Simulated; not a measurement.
**SiC (F-43m): V_Si, q = 0**

One charge state (0) of a vacancy in SiC (F-43m), run in a cell of 54 host atoms with 1 Si taken out.

Main program and level: unnamed code; plane-wave PAW DFT, r2SCAN; relaxation and single points of a defect supercell.

## 1. Starting point

The cell holds 53 atoms: 26 Si and 27 C. Its edges and angles: a = 8.964 Å, b = 8.964 Å, c = 8.964 Å, α = 60.0°, β = 60.0°, γ = 60.0°. It derives from SiC (space group F-43m). Nearest the centre at fractional (0.333, 0.667, 0.667): C34 at 1.83 Å, C30 at 1.83 Å, C18 at 1.83 Å, C35 at 1.83 Å, Si31 at 2.99 Å, Si25 at 2.99 Å, Si23 at 2.99 Å, Si5 at 2.99 Å.

Screening for the image-charge correction: ε∞ = 7.06, ε0 = 10.43, computed on the host (DFPT, PBEsol, on the r2SCAN cell), and a cell off the functional's own equilibrium shifts the ionic part.

The relaxed host is scaled by −3.0 % along all axes; the dielectric constants are those of the unstrained host.

The cell's shortest repeat is 9.0 Å.

Spin is on, and the cell's moment is fixed at 2 μB.

## 2. Relaxing the atoms, r2SCAN

Random displacements of about 0.05 Å break the site symmetry at the start, so that the relaxation can reach a distorted minimum if there is one. Forces are taken on a 2×2×2 shifted mesh. The moment is locked at 2 μB to get this spin state; other moments, where tried, are runs of their own.

The input, q0_M2.relax/input.yaml:

```yaml
crystal:
  lattice:
    - [0.0, 6.33884207, 6.33884207]
    - [6.33884207, 0.0, 6.33884207]
    - [6.33884207, 6.33884207, 0.0]
  atoms:
    - { symbol: Si, position: [0.0, 0.0, 0.0] }
    - { symbol: C, position: [0.08333333, 0.08333333, 0.08333333] }
    - { symbol: Si, position: [0.0, 0.0, 0.33333333] }
    - { symbol: C, position: [0.08333333, 0.08333333, 0.41666667] }
    - { symbol: Si, position: [0.0, 0.0, 0.66666667] }
    - { symbol: C, position: [0.08333333, 0.08333333, 0.75] }
    - { symbol: Si, position: [0.0, 0.33333333, 0.0] }
    - { symbol: C, position: [0.08333333, 0.41666667, 0.08333333] }
    - { symbol: Si, position: [0.0, 0.33333333, 0.33333333] }
    - { symbol: C, position: [0.08333333, 0.41666667, 0.41666667] }
    - { symbol: Si, position: [0.0, 0.33333333, 0.66666667] }
    - { symbol: C, position: [0.08333333, 0.41666667, 0.75] }
    - { symbol: Si, position: [0.0, 0.66666667, 0.0] }
    - { symbol: C, position: [0.08333333, 0.75, 0.08333333] }
    - { symbol: Si, position: [0.0, 0.66666667, 0.33333333] }
    - { symbol: C, position: [0.08333333, 0.75, 0.41666667] }
    - { symbol: Si, position: [0.0, 0.66666667, 0.66666667] }
    - { symbol: C, position: [0.08333333, 0.75, 0.75] }
    - { symbol: Si, position: [0.33333333, 0.0, 0.0] }
    - { symbol: C, position: [0.41666667, 0.08333333, 0.08333333] }
    - { symbol: Si, position: [0.33333333, 0.0, 0.33333333] }
    - { symbol: C, position: [0.41666667, 0.08333333, 0.41666667] }
    - { symbol: Si, position: [0.33333333, 0.0, 0.66666667] }
    - { symbol: C, position: [0.41666667, 0.08333333, 0.75] }
    - { symbol: Si, position: [0.33333333, 0.33333333, 0.0] }
    - { symbol: C, position: [0.41666667, 0.41666667, 0.08333333] }
    - { symbol: Si, position: [0.33333333, 0.33333333, 0.33333333] }
    - { symbol: C, position: [0.41666667, 0.41666667, 0.41666667] }
    - { symbol: Si, position: [0.33333333, 0.33333333, 0.66666667] }
    - { symbol: C, position: [0.41666667, 0.41666667, 0.75] }
    - { symbol: Si, position: [0.33333333, 0.66666667, 0.0] }
    - { symbol: C, position: [0.41666667, 0.75, 0.08333333] }
    - { symbol: Si, position: [0.33333333, 0.66666667, 0.33333333] }
    - { symbol: C, position: [0.41666667, 0.75, 0.41666667] }
    - { symbol: C, position: [0.41666667, 0.75, 0.75] }
    - { symbol: Si, position: [0.66666667, 0.0, 0.0] }
    - { symbol: C, position: [0.75, 0.08333333, 0.08333333] }
    - { symbol: Si, position: [0.66666667, 0.0, 0.33333333] }
    - { symbol: C, position: [0.75, 0.08333333, 0.41666667] }
    - { symbol: Si, position: [0.66666667, 0.0, 0.66666667] }
    - { symbol: C, position: [0.75, 0.08333333, 0.75] }
    - { symbol: Si, position: [0.66666667, 0.33333333, 0.0] }
    - { symbol: C, position: [0.75, 0.41666667, 0.08333333] }
    - { symbol: Si, position: [0.66666667, 0.33333333, 0.33333333] }
    - { symbol: C, position: [0.75, 0.41666667, 0.41666667] }
    - { symbol: Si, position: [0.66666667, 0.33333333, 0.66666667] }
    - { symbol: C, position: [0.75, 0.41666667, 0.75] }
    - { symbol: Si, position: [0.66666667, 0.66666667, 0.0] }
    - { symbol: C, position: [0.75, 0.75, 0.08333333] }
    - { symbol: Si, position: [0.66666667, 0.66666667, 0.33333333] }
    - { symbol: C, position: [0.75, 0.75, 0.41666667] }
    - { symbol: Si, position: [0.66666667, 0.66666667, 0.66666667] }
    - { symbol: C, position: [0.75, 0.75, 0.75] }
  host:
    repeats: [3, 3, 3]
    atoms:
      - { symbol: Si, position: [0.0, 0.0, 0.0] }
      - { symbol: C, position: [0.25, 0.25, 0.25] }
basis:
  ecutwfc: 500
  xc_grid: 2
hamiltonian:
  xc: r2scan
  pseudopotentials: { kind: paw, paw: { folder: soft_1 } }
kpoints:
  mp_grid: { grid: [2, 2, 2], shift: [0.5, 0.5, 0.5] }
magnetization:
  spin_polarized: true
  initial_magnetization: 2
  spin_locking: { lock_magnetization: hard }
scf:
  occupations: { method: fixed }
  max_iter: 80
output:
  forces: true
  charged_corrections:
    epsilon: 7.06
    static_epsilon: 10.43
    defect_position: [0.333333, 0.666667, 0.666667]
relax:
  f_tol: 0.02
  max_steps: 80
  random_displacement: { amplitude: 0.05, seed: 3570 }
checkpoint:
  write: "../q0_M2.relax.run"
  compress: false
  write_wavefunctions: true
  write_every: 100000
```

Command:

```console
> dft run input.yaml --threads 8 --pin off --max-ram 15073MiB --backend cpu --events-out ev --progress --plain --runs-dir out
```

Numbers of over 12 decimals in the logs are rounded to 6 here.

What it wrote:

```text
[... repeated set-up lines and file paths are left out, and long positions are rounded to six places ...]
Warning: This run holds its total moment fixed (magnetization.spin_locking.lock_magnetization: hard) and mixes its density by anderson or broyden (scf.mixing.algorithm, typed or taken by auto). [...]
Engine: dft, aarch64-unknown-linux-gnu
Pseudopotentials: kind: paw
Pseudopotential: Si, paw, valence charge 4, recommended cutoff 500 eV (meta_gga), soft_1/Si.paw
Pseudopotential: C, paw, valence charge 4, recommended cutoff 500 eV (meta_gga), soft_1/C.paw
Functional definition: r2SCAN
  parameter k0 = 0.174
  parameter k1 = 0.065
  parameter a1 = 4.9479
  exchange = r2scan_x(k0 = k0, k1 = k1, a1 = a1)
  correlation = r2scan_c
Crystal: 53 atoms, lattice volume = 509.401 Å³
Basis set: ecut = 500 eV, 12939 PW (Γ), exchange–correlation on 144×144×144 points (8 copies of the dense FFT grid, shifted against one another)
Bands: 160, of which v1, the nominal top of the filled ones, is band 106 counted from 1 (105 counted from 0)
Symmetry: 1 space group operations
k-points: 4 of 8 (time reversal used)
Non-local potential: Si, projectors of the file, l = 0: 2, l = 1: 2, l = 2: 1
Non-local potential: C, projectors of the file, l = 0: 2, l = 1: 2, l = 2: 1
PAW form: soft (Blöchl's): semilocal exchange-correlation on the pseudo side does not see the compensation charge
PAW frozen core: Si, regenerated for the run's functional (the file was generated under x = pbe(κ = 0.804, μ = 0.219515), c = pbe(β = 0.066725))
PAW frozen core: C, regenerated for the run's functional (the file was generated under x = pbe(κ = 0.804, μ = 0.219515), c = pbe(β = 0.066725))
PAW one-centre angular grid: Si, 302 points (default); XC on 160 Gauss nodes
PAW one-centre angular grid: C, 302 points (default); XC on 219 of its mesh's 2255 points in the sphere
Initial density: superposition of atomic densities (chi_scale 0.1, normalization cell)
Starting moments: Σ|m| = 2 μB on 53 of 53 sites
Initial wavefunctions: pseudopotential atomic-orbital guess
Functional: x = r2scan, c = r2scan; τ floored in thin density (d = 2e-4 eV/Å³)
SCF iter   1: F=—  HF=-23451.282720 eV  |F-HF|=—  |Δ(HF+E_count)|=         —  Δρ=7.99e-2 (↑7.97e-2 ↓7.99e-2)  dr2=1.49e2  dr2_τ=4.28e0  dr2_m=3.88e-1  M=2.000 μB ∫|m|=2.015 μB  β_m=1.20  ethr=3.10e-3  ⟨swp⟩=5.0  Hψ=4486  notcnv=0  defer=404
preconditioner: auto → Resta (q_TF=auto, 2.357 Å⁻¹)  ε∞=3.8  [insulator: Δε(μ)=0.049 eV  Ē_g=14.373 eV  n_scr=112 (ndim 8)  ℏωp=24.0 eV  f_vac=0.000  ε∞_Penn≈3.8]
spin=Collinear: Resta preconditioning applied to the charge; magnetization (m = ρ↑ − ρ↓) channel mixes plain (no charge-response kernel on spin).
SCF iter   2: F=—  HF=-23422.865931 eV  |F-HF|=—  |Δ(HF+E_count)|=    2.84e1  Δρ=4.73e-2 (↑4.71e-2 ↓4.73e-2)  dr2=5.11e1  dr2_τ=2.12e-1  dr2_m=1.19e-2  M=2.000 μB ∫|m|=2.199 μB  β_m=1.20  ethr=3.10e-3  ⟨swp⟩=3.2  Hψ=2252  notcnv=0  defer=413  κ⁻¹=1.0e0(r=1)
SCF iter   3: F=—  HF=-23412.461744 eV  |F-HF|=—  |Δ(HF+E_count)|=    1.04e1  Δρ=1.70e-2 (↑1.70e-2 ↓1.68e-2)  dr2=4.13e0  dr2_τ=2.40e-2  dr2_m=9.60e-3  M=2.000 μB ∫|m|=2.393 μB  β_m=1.20  ethr=3.10e-3  ⟨swp⟩=3.0  Hψ=2018  notcnv=0  defer=408  κ⁻¹=7.2e-2(r=2)
SCF iter   4: F=—  HF=-23412.862926 eV  |F-HF|=—  |Δ(HF+E_count)|=   4.01e-1  Δρ=1.10e-2 (↑1.10e-2 ↓1.08e-2)  dr2=1.34e0  dr2_τ=8.37e-3  dr2_m=4.68e-3  M=2.000 μB ∫|m|=2.370 μB  β_m=1.20  ethr=1.95e-3  ⟨swp⟩=3.0  Hψ=1912  notcnv=0  defer=413  κ⁻¹=3.8e-3(r=3)
SCF iter   5: F=—  HF=-23413.106592 eV  |F-HF|=—  |Δ(HF+E_count)|=   2.44e-1  Δρ=2.54e-3 (↑2.53e-3 ↓2.54e-3)  dr2=7.54e-2  dr2_τ=1.76e-3  dr2_m=5.40e-3  M=2.000 μB ∫|m|=2.619 μB  β_m=1.20  ethr=6.34e-4  ⟨swp⟩=3.1  Hψ=1608  notcnv=0  defer=414  κ⁻¹=8.0e-4(r=4)
SCF iter   6: F=—  HF=-23413.142775 eV  |F-HF|=—  |Δ(HF+E_count)|=   3.62e-2  Δρ=1.21e-3 (↑1.19e-3 ↓1.21e-3)  dr2=1.75e-2  dr2_τ=2.97e-4  dr2_m=2.33e-3  M=2.000 μB ∫|m|=2.808 μB  β_m=1.20  ethr=3.56e-5  ⟨swp⟩=3.2  Hψ=1701  notcnv=0  defer=416  κ⁻¹=2.1e-4(r=5)
SCF iter   7: F=—  HF=-23413.156086 eV  |F-HF|=—  |Δ(HF+E_count)|=   1.33e-2  Δρ=6.70e-4 (↑6.36e-4 ↓6.70e-4)  dr2=4.71e-3  dr2_τ=8.26e-5  dr2_m=5.20e-4  M=2.000 μB ∫|m|=2.980 μB  β_m=1.20  ethr=8.25e-6  ⟨swp⟩=4.0  Hψ=1815  notcnv=0  defer=416  κ⁻¹=4.5e-5(r=6)
SCF iter   8: F=—  HF=-23413.160373 eV  |F-HF|=—  |Δ(HF+E_count)|=   4.29e-3  Δρ=3.79e-4 (↑3.42e-4 ↓3.79e-4)  dr2=1.88e-3  dr2_τ=1.51e-5  dr2_m=3.95e-5  M=2.000 μB ∫|m|=3.073 μB  β_m=1.20  ethr=2.22e-6  ⟨swp⟩=3.5  Hψ=2187  notcnv=0  defer=416  κ⁻¹=8.3e-6(r=7)
SCF iter   9: F=—  HF=-23413.162398 eV  |F-HF|=—  |Δ(HF+E_count)|=   2.03e-3  Δρ=1.72e-4 (↑1.72e-4 ↓1.45e-4)  dr2=3.96e-4  dr2_τ=3.05e-6  dr2_m=1.73e-5  M=2.000 μB ∫|m|=3.110 μB  β_m=1.20  ethr=8.89e-7  ⟨swp⟩=2.9  Hψ=1766  notcnv=0  defer=416  κ⁻¹=1.8e-6(r=8)
SCF iter  10: F=—  HF=-23413.162849 eV  |F-HF|=—  |Δ(HF+E_count)|=   4.51e-4  Δρ=7.02e-5 (↑7.02e-5 ↓6.04e-5)  dr2=5.63e-5  dr2_τ=7.38e-7  dr2_m=7.20e-6  M=2.000 μB ∫|m|=3.109 μB  β_m=1.20  ethr=1.87e-7  ⟨swp⟩=2.0  Hψ=1723  notcnv=0  defer=416  κ⁻¹=1.3e-6(r=8)
SCF iter  11: F=—  HF=-23413.162885 eV  |F-HF|=—  |Δ(HF+E_count)|=   3.63e-5  Δρ=2.69e-5 (↑2.61e-5 ↓2.69e-5)  dr2=1.17e-5  dr2_τ=7.22e-8  dr2_m=2.70e-7  M=2.000 μB ∫|m|=3.099 μB  β_m=1.20  ethr=2.65e-8  ⟨swp⟩=2.2  Hψ=1745  notcnv=0  defer=416  κ⁻¹=2.6e-6(r=8)
SCF iter  12: F=-23413.162911 eV  HF=-23413.162904 eV  |F-HF|=6.66e-6  |Δ(HF+E_count)|=   1.92e-5  Δρ=1.26e-5 (↑1.25e-5 ↓1.26e-5)  dr2=2.45e-6  dr2_τ=1.81e-8  dr2_m=6.22e-8  M=2.000 μB ∫|m|=3.097 μB  ethr=4.72e-9  ⟨swp⟩=4.0  Hψ=3540  notcnv=0
SCF 1 converged in 12 iterations: F = -23413.162911 eV  dr2 = 2.45e-6
  greatest PAW one-centre occupation: 0.711 electrons in one spin orbital (limit 2), on the C atom at site 33 (counted from 0), in its partial waves of l = 0
relax step   1: F+E_penalty+E_count = -23413.16291078 eV  Δ(F+E_penalty+E_count) = +0.000e0 eV  max|allowed force component| = 2.808e0 eV/Å  Δτ_max = 0.0000 Å  (12 SCF iters, dr2 threshold 1.00e-5 eV, accepted)
[... the SCF cycles and remarks between the steps are left out from here to the last step ...]
relax step   2: F+E_penalty+E_count = -23414.89846420 eV  Δ(F+E_penalty+E_count) = -1.736e0 eV  max|allowed force component| = 1.566e0 eV/Å  Δτ_max = 0.1010 Å  (7 SCF iters, dr2 threshold 1.00e-4 eV, accepted)
relax step   3: F+E_penalty+E_count = -23415.53003080 eV  Δ(F+E_penalty+E_count) = -6.316e-1 eV  max|allowed force component| = 1.054e-1 eV/Å  Δτ_max = 0.0442 Å  (7 SCF iters, dr2 threshold 1.00e-4 eV, accepted)
relax step   4: F+E_penalty+E_count = -23415.53181936 eV  Δ(F+E_penalty+E_count) = -1.789e-3 eV  max|allowed force component| = 9.069e-2 eV/Å  Δτ_max = 0.0130 Å  (7 SCF iters, dr2 threshold 6.94e-7 eV, accepted)
relax step   5: F+E_penalty+E_count = -23415.53357626 eV  Δ(F+E_penalty+E_count) = -1.757e-3 eV  max|allowed force component| = 7.790e-3 eV/Å  Δτ_max = 0.0040 Å  (6 SCF iters, dr2 threshold 5.14e-7 eV, accepted)
iter 1 solved again at ethr=2.27e-10 eV; its pass at ethr=3.10e-3 eV (dr2=4.80e-7 eV) is discarded
SCF iter   1: F=—  HF=-23415.533576 eV  |F-HF|=—  |Δ(HF+E_count)|=         —  Δρ=5.67e-6 (↑5.67e-6 ↓5.56e-6)  dr2=4.81e-7  dr2_τ=2.54e-9  dr2_m=5.00e-9  M=2.000 μB ∫|m|=3.290 μB  β_m=1.20  ethr=2.27e-10  ⟨swp⟩=1.0  Hψ=3024  notcnv=0  defer=406
SCF iter   2: F=—  HF=-23415.533576 eV  |F-HF|=—  |Δ(HF+E_count)|=   6.78e-8  Δρ=4.10e-6 (↑4.09e-6 ↓4.10e-6)  dr2=2.51e-7  dr2_τ=1.19e-9  dr2_m=4.35e-10  M=2.000 μB ∫|m|=3.290 μB  β_m=1.20  ethr=2.27e-10  ⟨swp⟩=1.6  Hψ=896  notcnv=0  defer=406  κ⁻¹=1.0e0(r=1)
SCF iter   3: F=-23415.533576 eV  HF=-23415.533576 eV  |F-HF|=1.30e-8  |Δ(HF+E_count)|=   9.09e-8  Δρ=1.25e-6 (↑1.25e-6 ↓1.25e-6)  dr2=2.19e-8  dr2_τ=2.06e-10  dr2_m=7.11e-10  M=2.000 μB ∫|m|=3.290 μB  ethr=4.72e-11  ⟨swp⟩=2.1  Hψ=3724  notcnv=0
SCF 6 converged in 3 iterations: F = -23415.533576 eV  dr2 = 2.19e-8
relax step   6: F+E_penalty+E_count = -23415.53357637 eV  Δ(F+E_penalty+E_count) = -1.057e-7 eV  max|allowed force component| = 7.870e-3 eV/Å  Δτ_max = 0.0000 Å  (3 SCF iters, accepted)
NSCF: frozen V_eff on 4 k-points
the band table was solved once a step of the walk had ended and its energy, with any forces and stress, was formed, with the checks that follow a solve (7631 applications of the Hamiltonian). They found nothing against the state; [...]
iter 1 solved again at ethr=1.03e-11 eV; its pass at ethr=3.10e-3 eV (dr2=2.19e-8 eV) is discarded
SCF iter   1: F=—  HF=-23415.533576 eV  |F-HF|=—  |Δ(HF+E_count)|=         —  Δρ=1.25e-6 (↑1.25e-6 ↓1.25e-6)  dr2=2.19e-8  dr2_τ=2.07e-10  dr2_m=7.12e-10  M=2.000 μB ∫|m|=3.290 μB  β_m=1.20  ethr=1.03e-11  ⟨swp⟩=1.0  Hψ=3552  notcnv=0
SCF iter   2: F=-23415.533576 eV  HF=-23415.533576 eV  |F-HF|=7.68e-9  |Δ(HF+E_count)|=   7.83e-9  Δρ=9.27e-7 (↑9.26e-7 ↓9.27e-7)  dr2=1.30e-8  dr2_τ=7.37e-11  dr2_m=4.64e-11  M=2.000 μB ∫|m|=3.290 μB  ethr=1.03e-11  ⟨swp⟩=3.0  Hψ=2733  notcnv=0
SCF 7 converged in 2 iterations: F = -23415.533576 eV  dr2 = 1.30e-8
NSCF: frozen V_eff on 4 k-points
the band table was solved once a step of the walk had ended and its energy, with any forces and stress, was formed, with the checks that follow a solve (4863 applications of the Hamiltonian). They found nothing against the state; [...]
SCF converged after 2 iterations
Stability not checked: this state was not tested for a lower state beside it, because the mixer in use, unlike msr1, does not test its closes by its own steps (another_mixer; see scf.mixing.algorithm and scf.lower_state_search)
Magnetization: 2.0000 μB (107.0000 up, 105.0000 down)
Absolute magnetization: 3.2999 μB (∫|ρ↑−ρ↓|, with the PAW one-centre terms)
Spin contamination: 0.4369 ħ² per cell (⟨S²⟩ above its minimum at these occupations)
Per-site moments (μB) at R_I (Å): [(3.467450581070409e-5, 0.754538), (-0.00151459, 0.754835), (1.882994599874957e-5, 0.754534), [... 50 left out ...]
Free energy (F): -23415.533576 eV
Harris-Foulkes:  -23415.533576 eV  (|F-HF|=7.68e-9)
Internal energy: -23415.533576 eV  (E = F + TS)
E sigma→0 (E₀):  -23415.533576 eV
Fermi energy:    10.447808 (↑ 10.447808, ↓ 9.925970) eV
--- Per-component energies (eV) ---
  E_band       = 795.658939
  E_kinetic    = 3690.050436
  E_local      = -2589.055336  (includes V_loc(G=0)·N_el)
  E_nonlocal   = 1199.930477
  E_hartree    = 896.323466
  E_xc         = -2725.432667
  E_vxc        = -3182.398676  (∫ρ·V_xc dr)
  E_paw        = -16230.414354  (= ΣΔE_a)
  E_vpaw       = -263.024187  (= ΣTr[D̂ρ^β])
  E_aug_tail   = 0.000359  (compensation charges beyond the density's cutoff)
  E_vtau       = 147.509151  (kinetic-family band-sum trace: ∫τ·v_τ [+ j·A + Jᵃ·Aᵃ] dr)
  E_ewald      = -7654.279802
  E_core_change = -2.656155  (= ΣΔE_core)
  E_smearing   = -0.000000  (= −TS)
  E_closure    = 0.000000  (closes the sum)
  Σ components = -23415.533576   (vs F -23415.533576, Δ=0.00e0)
--- Forces (eV/Å), atoms counted from 1 ---
  atom   1  Si     0.00052386     0.00051228     0.00008486
  atom   2  C      0.00227762     0.00123507    -0.00013756
  [... 2 atoms left out ...]
  atom   5  Si    -0.00110870    -0.00273758    -0.00015640
  [... 7 atoms left out ...]
  atom  13  Si    -0.00013625    -0.00080160    -0.00335246
  [... 4 atoms left out ...]
  atom  18  C     -0.00159149    -0.00275749    -0.00363687
  [... 4 atoms left out ...]
  atom  23  Si    -0.00159326    -0.00031360    -0.00064020
  [... 6 atoms left out ...]
  atom  30  C     -0.00126911    -0.00099929     0.00142998
  atom  31  Si     0.00020987    -0.00040259    -0.00121657
  [... 2 atoms left out ...]
  atom  34  C     -0.00076344    -0.00004322    -0.00314851
  atom  35  C      0.00072258    -0.00024876    -0.00173606
  [... 10 atoms left out ...]
  atom  46  Si     0.00158008    -0.00221183     0.00140330
  [... 5 atoms left out ...]
  atom  52  Si    -0.00345457    -0.00144544    -0.00129136
  [... 1 atom left out ...]
  max |Σ_I F_I| component: 5.22e-3 eV/Å
--- Band table (eV; the first three rows and the last of 8) ---
  k-point 0 ↑: bands = ["-6.5862", "-5.4249", "-4.7233", "-4.6986", [... 152 left out ...] "19.6906", "19.7095", "19.7254", "19.7565"]
  k-point 1 ↑: bands = ["-6.2036", "-5.8041", "-5.4087", "-5.0636", [... 152 left out ...] "19.4804", "19.4883", "19.5506", "19.7089"]
  [... further k-points left out ...]
--- Relaxed structure (6 steps of the walk, 6 accepted, 0 SCFs on fresh bases) ---
  F+E_penalty+E_count = -23415.53357637 eV   max|allowed force component| = 7.870e-3 eV/Å
  atoms:
    - { symbol: Si, position: [0.000609, -0.000804, 0.000296] }
    - { symbol: C, position: [0.084208, 0.082441, 0.083542] }
    [... 2 atoms left out ...]
    - { symbol: Si, position: [0.004482, 6.467353256203864e-5, 0.664561] }
    [... 7 atoms left out ...]
    - { symbol: Si, position: [0.004476, 0.663441, 0.001185] }
    [... 4 atoms left out ...]
    - { symbol: C, position: [0.073603, 0.752614, 0.753736] }
    [... 4 atoms left out ...]
    - { symbol: Si, position: [0.332635, -0.000164, 0.665647] }
    [... 6 atoms left out ...]
    - { symbol: C, position: [0.420618, 0.402197, 0.755554] }
    - { symbol: Si, position: [0.332633, 0.664544, 0.000924] }
    [... 2 atoms left out ...]
    - { symbol: C, position: [0.420652, 0.754434, 0.403296] }
    - { symbol: C, position: [0.420550, 0.754323, 0.755412] }
    [... 10 atoms left out ...]
    - { symbol: Si, position: [0.666984, 0.335798, 0.665436] }
    [... 5 atoms left out ...]
    - { symbol: Si, position: [0.666835, 0.664124, 0.665224] }
    [... 1 atom left out ...]
```

Wall time 5.3 min (8 threads of Arm Neoverse N1, shared host); peak memory 4.5 GiB; 34 min of CPU time.

Relaxation path:

| step | energy less that of the first step (eV) | largest force component (eV/Å) |
| --- | --- | --- |
| 1 | 0.0000 | 2.8075 |
| 2 | -1.7356 | 1.5663 |
| 3 | -2.3671 | 0.1054 |
| 4 | -2.3689 | 0.0907 |
| 5 | -2.3707 | 0.0078 |
| 6 | -2.3707 | 0.0079 |

The atoms that moved most (Å, from the sites as typed, ahead of the random displacement, the mean shift of all atoms taken out):

| atom | dx | dy | dz | length |
| --- | --- | --- | --- | --- |
| C34 | -0.053 | -0.065 | 0.055 | 0.100 |
| C30 | -0.053 | 0.055 | -0.065 | 0.100 |
| C35 | 0.065 | 0.053 | 0.053 | 0.100 |
| C18 | 0.044 | -0.044 | -0.044 | 0.076 |
| Si17 | -0.031 | 0.009 | 0.009 | 0.034 |
| Si13 | -0.010 | 0.030 | 0.009 | 0.033 |
| Si5 | -0.010 | 0.009 | 0.030 | 0.033 |
| Si52 | -0.022 | -0.014 | -0.014 | 0.029 |

The largest force component ends at 0.0079 eV/Å, within the tolerance of 0.02 eV/Å. The energy fell by 2.37 eV, counted from the randomly displaced start.

The atoms nearest to the centre after the run:

| atom | distance (Å) |
| --- | --- |
| C18 | 1.901 |
| C34 | 1.928 |
| C35 | 1.930 |
| C30 | 1.936 |
| Si5 | 2.969 |
| Si52 | 2.972 |
| Si17 | 2.972 |
| Si13 | 2.974 |
| Si50 | 2.974 |
| Si21 | 2.977 |
| Si46 | 2.979 |
| Si23 | 2.979 |
| Si33 | 2.980 |
| Si31 | 2.984 |
| Si29 | 2.985 |
| Si25 | 2.987 |

(Part 1 of 2 ends here.)

[Logs are printed without paths, hosts, clocks, repeated set-up lines and the standing remarks that a program may print on its own settings, such as how far it seeks lower states.]

[Hosts, paths, dates, database ids (printed as entryN), source tags and the programs' standing remarks are cut or masked in the printed files.]

[A defect's name tells the site on which it was built; relaxed atoms can leave that site.]

[For some hosts the program warned that the k-mesh of the response run may be too coarse for force constants and the static dielectric constant; such warnings are not shown here.]
